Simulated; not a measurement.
Computed results, one entry a study.

### AlN (Fm-3m): from the cell to its phonons

Symmetry: Fm-3m, No. 225, cubic system. Conventional cell: a = 4.010 Å, b = 4.010 Å, c = 4.010 Å, α = 90.00°, β = 90.00°, γ = 90.00°. Nearest to Al lie 6 N at 2.01 Å. N has 6 Al at 2.01 Å nearest. Farther neighbours and most contacts between anions are not listed.

```xyz
2
Lattice="0.0000 2.0051 2.0051 2.0051 0.0000 2.0051 2.0051 2.0051 0.0000" Properties=species:S:1:pos:R:3 pbc="T T T"
Al    2.0051    2.0051    2.0051
N     0.0000    0.0000    0.0000
```

| Property | Result |
| --- | --- |
| method | DFT LDA, scalar-relativistic, plane waves, PAW; PAW set soft_1 |
| program | unnamed code |
| settings of one run | cutoff 420 eV, 12×12×12 k-mesh, 4×4×4 q-mesh, fixed occupations, PAW set soft 1 |
| cost | 3 runs, 45 s in all on 4 threads of Arm Neoverse V1, shared host (the runs of this entry) |
| notes | The PAW files were made for PBE and serve the other functionals too. With the macroscopic field of the longitudinal modes the top of the zone-centre spectrum lies at 896 cm⁻¹, against 478 cm⁻¹ without it. These are harmonic frequencies at zero temperature: anharmonic shifts, linewidths and thermal expansion are left out. |
| space group (within 0.01 Å) | Fm-3m |
| volume per atom | 8.06 Å³ |
| gap on the k-mesh | 4.71 eV |
| highest optical mode at the zone centre (no LO-TO term) | 478 cm⁻¹ |
| top of the zone-centre spectrum with the field | 896 cm⁻¹ |
| lowest optical zone-centre mode | 478 cm⁻¹ |
| mean high-frequency dielectric constant | 5.04 |
| mean static dielectric constant | 17.7 |
| largest Born charge (third of the trace) | 2.95 e |
| lowest mode on the q mesh (acoustic modes at Γ apart) | 220 cm⁻¹ |
| highest frequency on the path or at a solved wavevector | 896 cm⁻¹ |
| zero-point energy per atom | 92.9 meV |
| heat capacity at 300 K | 15.8 J/(mol atoms K) |
| vibrational entropy at 300 K | 10.1 J/(mol atoms K) |
| Debye temperature (second moment) | 976 K |
| imaginary modes on the 4×4×4 q mesh | none |

The structure is a minimum as far as tested: no mode is imaginary at the 8 irreducible wavevectors of the 4×4×4 mesh, and the softest away from the acoustic zeros lies at 220 cm⁻¹. Without the field, the optical modes at Γ form one degenerate level at 478 cm⁻¹.

[Logs are printed without paths, hosts, clocks, repeated set-up lines and the standing remarks that a program may print on its own settings, such as how far it seeks lower states.]

[Hosts, paths, dates, database ids (printed as entryN), source tags and the programs' standing remarks are cut or masked in the printed files.]
